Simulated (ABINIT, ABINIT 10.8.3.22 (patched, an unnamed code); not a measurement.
## CaO (Fm-3m): G0W0 with ABINIT, start to end

How does a plane-wave GW calculation on CaO (Fm-3m) run from the first input to the gap?

Method: PBE and many-body steps on it, plane waves, in ABINIT 10.8.3.22 (patched build).

### 1. The starting structure

It takes space group Fm-3m (No. 225, cubic). Conventional cell: a = 4.807 Å, b = 4.807 Å, c = 4.807 Å, α = 90.00°, β = 90.00°, γ = 90.00°. Nearest to Ca lie 6 O at 2.40 Å. O has 6 Ca at 2.40 Å nearest. Farther neighbours and most contacts between anions are not listed.

The cell and positions are those that the Materials Project relaxed with its own functionals (PBE, PBE+U or r2SCAN), kept fixed.

### 2. Ground state

This step: ABINIT 10.8.3.22 (patched build); DFT, PBE, plane waves, norm-conserving pseudopotentials.

The ground-state density comes first.

Input file run.abi:

```
acell 3*1.0 Angstrom
rprim 
  -0.000000000000 2.403555696000 2.403555696000
  2.403555696000 -0.000000000000 2.403555696000
  2.403555696000 2.403555696000 -0.000000000000
ntypat 2
znucl 20 8
natom 2
typat 1 2
xred 
  0.000000000000 0.000000000000 0.000000000000
  0.500000000000 0.500000000000 0.500000000000
pp_dirpath "pseudos"
pseudos "Ca.upf, O.upf"
ecut 36
ngkpt 8 8 8
nshiftk 1
shiftk 0 0 0
kptopt 1
chksymbreak 0
nband 13
occopt 1
tolvrs 1e-10
nstep 60
prtwf 0
optforces 0
optstress 0
indata_prefix "in"
outdata_prefix "out"
tmpdata_prefix "tmp"
```

Command:

```bash
abinit run.abi > log
```

Numbers of over 12 decimals in the logs are rounded to 6 here.

The log of the run:

```text
.Version 10.8.3.22 of ABINIT. v10.8.2 released Aug 2026.

 Symmetries : space group Fm -3 m (#225); Bravais cF (face-center cubic)
================================================================================
 Values of the parameters that define the memory need of the present run
     intxc =       0    ionmov =       0      iscf =       7    lmnmax =       6
     lnmax =       6     mgfft =      36  mpssoang =       3    mqgrid =    3001
     natom =       2  nloc_mem =       1    nspden =       1   nspinor =       1
    nsppol =       1      nsym =      48    n1xccc =    2501    ntypat =       2
    occopt =       1   xclevel =       2
-    mband =          13        mffmem =           1         mkmem =          29
       mpw =        1964          nfft =       46656          nkpt =          29
================================================================================
  Rough estimation (10% accuracy) of disk space for files :
================================================================================

--------------------------------------------------------------------------------
------------- Echo of variables that govern the present computation ------------
--------------------------------------------------------------------------------
 -outvars: echo values of preprocessed input variables --------
            acell      1.8897261259E+00  1.8897261259E+00  1.8897261259E+00 Bohr

      chksymbreak           0
             ecut      3.60000000E+01 Hartree
-          fftalg         112

              ixc     -101130
              kpt      0.00000000E+00  0.00000000E+00  0.00000000E+00
                       1.25000000E-01  0.00000000E+00  0.00000000E+00
                       2.50000000E-01  0.00000000E+00  0.00000000E+00
                       3.75000000E-01  0.00000000E+00  0.00000000E+00
                       5.00000000E-01  0.00000000E+00  0.00000000E+00
                       1.25000000E-01  1.25000000E-01  0.00000000E+00
                       2.50000000E-01  1.25000000E-01  0.00000000E+00
                       3.75000000E-01  1.25000000E-01  0.00000000E+00
                       5.00000000E-01  1.25000000E-01  0.00000000E+00
   [... 18 further rows ...]
                      -3.75000000E-01  5.00000000E-01  1.25000000E-01
                      -2.50000000E-01  5.00000000E-01  2.50000000E-01
         kptrlatt        8    0    0      0    8    0      0    0    8
          kptrlen      5.13875654E+01
P           mkmem          29
            natom           2
            nband          13
            ngfft          36      36      36
             nkpt          29
            nstep          60
             nsym          48
           ntypat           2
              occ      2.000000  2.000000  2.000000  2.000000  2.000000  2.000000
                       2.000000  2.000000  0.000000  0.000000  0.000000  0.000000
                       0.000000
        optforces           0
        optstress           0
            prtwf           0
            rprim     -0.0000000000E+00  2.4035556960E+00  2.4035556960E+00
[...]
spgroup         225

           tolvrs      1.00000000E-10

             xred      0.0000000000E+00  0.0000000000E+00  0.0000000000E+00
[...]
znucl       20.00000    8.00000

================================================================================

 chkinp: Checking input parameters for consistency.

================================================================================
== DATASET  1 ==================================================================
-   mpi_nproc: 1, omp_nthreads: -1 (-1 if OMP is not activated)

--- !DatasetInfo
iteration_state: {dtset: 1, }
dimensions: {natom: 2, nkpt: 29, mband: 13, nsppol: 1, nspinor: 1, nspden: 1, mpw: 1964, }
cutoff_energies: {ecut:  36.0, pawecutdg:  -1.0, }
electrons: {nelect:   1.60000000E+01, charge:   0.00000000E+00, occopt:   1.00000000E+00, tsmear:   1.00000000E-02, }

 Real(R)+Recip(G) space primitive vectors, cartesian coordinates (Bohr,Bohr^-1):
 R(1)=  0.0000000  4.5420620  4.5420620  G(1)= -0.1100822  0.1100822  0.1100822
 R(2)=  4.5420620  0.0000000  4.5420620  G(2)=  0.1100822 -0.1100822  0.1100822
 R(3)=  4.5420620  4.5420620  0.0000000  G(3)=  0.1100822  0.1100822 -0.1100822
 Unit cell volume ucvol=  1.8740845E+02 bohr^3
 Angles (23,13,12)=  6.00000000E+01  6.00000000E+01  6.00000000E+01 degrees

 getcut: wavevector=  0.0000  0.0000  0.0000  ngfft=  36  36  36
         ecut(hartree)=     36.000   => boxcut(ratio)=   2.07500

--- Pseudopotential description ------------------------------------------------
- Ca Generated using ONCVPSP code by D. R. Hamann
- 20.00000  10.00000  171031                  znucl, zion, pspdat
12 -101130 2 -1 1766                          pspcod,pspxc,lmax,lloc,mmax
     nproj     2     2     2
  pspatm : epsatm=   12.33471919
         --- l  ekb(1:nproj) -->
[...]
pspatm: atomic psp has been read  and splines computed

- O Generated using ONCVPSP code by D. R. Hamann
-  8.00000   6.00000  171031                  znucl, zion, pspdat
12 -101130 2 -1 936                           pspcod,pspxc,lmax,lloc,mmax
     nproj     2     2     1
  pspatm : epsatm=    6.19545534
         --- l  ekb(1:nproj) -->
[...]
1   -4.717130   -1.149271
             2   -1.331955
 pspatm: atomic psp has been read  and splines computed

   2.96482793E+02                                ecore*ucvol(ha*bohr**3)
--------------------------------------------------------------------------------

_setup2: Arith. and geom. avg. npw (full set) are    1933.357    1933.335

================================================================================

--- !BeginCycle
iteration_state: {dtset: 1, }
solver: {iscf: 7, nstep: 60, nline: 4, wfoptalg: 0, }
tolerances: {tolvrs: 1.00E-10, }

     iter   Etot(hartree)      deltaE(h)  residm     vres2
 ETOT  1  -55.232203655342    -5.523E+01 9.628E-02 5.796E+02
 ETOT  2  -55.002112404306     2.301E-01 7.382E-02 1.444E+03
 ETOT  3  -55.380676062694    -3.786E-01 1.476E-02 2.326E+01
 ETOT  4  -55.386700152811    -6.024E-03 8.442E-03 1.134E+00
 ETOT  5  -55.386729525986    -2.937E-05 3.129E-03 5.579E-01
 ETOT  6  -55.386876408667    -1.469E-04 1.096E-03 2.373E-02
 ETOT  7  -55.386882285628    -5.877E-06 1.938E-03 5.017E-04
 ETOT  8  -55.386882383348    -9.772E-08 1.268E-03 2.207E-06
 ETOT  9  -55.386882383532    -1.837E-10 2.319E-03 1.289E-06
 ETOT 10  -55.386882383912    -3.801E-10 1.229E-03 7.729E-10
 ETOT 11  -55.386882383912     9.237E-14 1.963E-03 2.749E-11

 At SCF step   11       vres2   =  2.75E-11 < tolvrs=  1.00E-10 =>converged.

--- !ResultsGS
iteration_state: {dtset: 1, }
comment   : Summary of ground state results
lattice_vectors:
- [ -0.0000000,   4.5420620,   4.5420620, ]
- [  4.5420620,  -0.0000000,   4.5420620, ]
- [  4.5420620,   4.5420620,  -0.0000000, ]
lattice_lengths: [   6.42345,    6.42345,    6.42345, ]
lattice_angles: [ 60.000,  60.000,  60.000, ] # degrees, (23, 13, 12)
lattice_volume:   1.8740845E+02
convergence: {deltae:  9.237E-14, res2:  2.749E-11, residm:  1.963E-03, diffor:  0.000E+00, }
etotal    :  -5.53868824E+01
entropy   :   0.00000000E+00
fermie    :   1.87243462E-01
cartesian_stress_tensor: null
pressure_GPa: null
xred      :
- [  0.0000E+00,   0.0000E+00,   0.0000E+00, Ca]
- [  5.0000E-01,   5.0000E-01,   5.0000E-01,  O]
cartesian_forces: null
force_length_stats: {min: null, max: null, mean: null, }

 Integrated electronic density in atomic spheres:
 ------------------------------------------------
 Atom  Sphere_radius  Integrated_density
    1        2.00000          7.64901566
    2        2.00000          6.16311876
================================================================================

 ----iterations are completed or convergence reached----

 Mean square residual over all n,k,spin=   66.223E-07; max=  19.625E-04
 reduced coordinates (array xred) for    2 atoms
       0.000000000000      0.000000000000      0.000000000000
       0.500000000000      0.500000000000      0.500000000000
 rms dE/dt=  0.0000E+00; max dE/dt=  0.0000E+00; dE/dt below (all hartree)
    1       0.000000000000      0.000000000000      0.000000000000
    2       0.000000000000      0.000000000000      0.000000000000

 cartesian coordinates (angstrom) at end:
    1      0.000000     0.000000     0.000000
    2      2.403556     2.403556     2.403556
 length scales=  1.889726125908  1.889726125908  1.889726125908 bohr
              =  1.000000000000  1.000000000000  1.000000000000 angstroms
 prteigrs : about to open file out_EIG
 Fermi (or HOMO) energy (hartree) =   0.18724   Average Vxc (hartree)=  -0.38786
 Eigenvalues (hartree) for nkpt=  29  k points:
 kpt#   1, nband= 13, wtk=  0.00195, kpt=  0.0000  0.0000  0.0000 (reduced coord)
  -1.19668   -0.48954   -0.48954   -0.48954   -0.38130    0.18724    0.18724    0.18724
   0.36161    0.41644    0.41644    0.41644    0.47145
 prteigrs : prtvol=0 or 1, do not print more k-points.

--- !EnergyTerms
iteration_state     : {dtset: 1, }
comment             : Components of total free energy in Hartree
kinetic             :  2.44592291388904E+01
hartree             :  1.03474699243749E+01
xc                  : -1.16220866236986E+01
Ewald energy        : -4.15179927800345E+01
psp_core            :  1.58201400678847E+00
local_psp           : -3.93871071585460E+01
non_local_psp       :  7.51591108313625E-01
total_energy        : -5.53868823839119E+01
total_energy_eV     : -1.50715384950935E+03
band_energy         : -5.23634909764347E+00

== END DATASET(S) ==============================================================
================================================================================

 -outvars: echo values of variables after computation  --------
           etotal     -5.5386882384E+01
            nband          13
             nkpt          29
          spgroup         225
 [... the other variables as echoed above ...]

 Calculation completed.
```

Run time: 25 s. Hardware: 1 MPI rank of Arm Neoverse V1, shared host; peak memory 0.07 GiB.

This step gave:

```yaml
total_energy: -1507.1538 eV
gap: 3.662 eV
k_of_the_valence_top: 0, 0, 0
k_of_the_conduction_bottom: 0.5, 0.5, 0
least_direct_gap: 4.035 eV
```

The gap is indirect, with the least direct gap 0.37 eV higher.

(Continued in part 2 of 3.)

[Paths, hosts, dates, memory and timing lines, banners, echoed tables and standing remarks are left out of the program output.]

[Logs are printed without paths, hosts, clocks, repeated set-up lines and the standing remarks that a program may print on its own settings, such as how far it seeks lower states.]

[Runs of the session that timed out or met a known fault of the program may be left out.]

[Hosts, paths, dates, database ids (printed as entryN), source tags and the programs' standing remarks are cut or masked in the printed files.]

[G0W0 gaps are taken among the corrected bands and points alone; a level outside them can change the order at an edge.]

[Where the unnamed code stands beside ABINIT at settings called matched, ABINIT's density can come from a denser mesh and the files from another edition; pairs whose starting gaps differed by over 0.03 eV were left out, so agreement reads better than it is.]
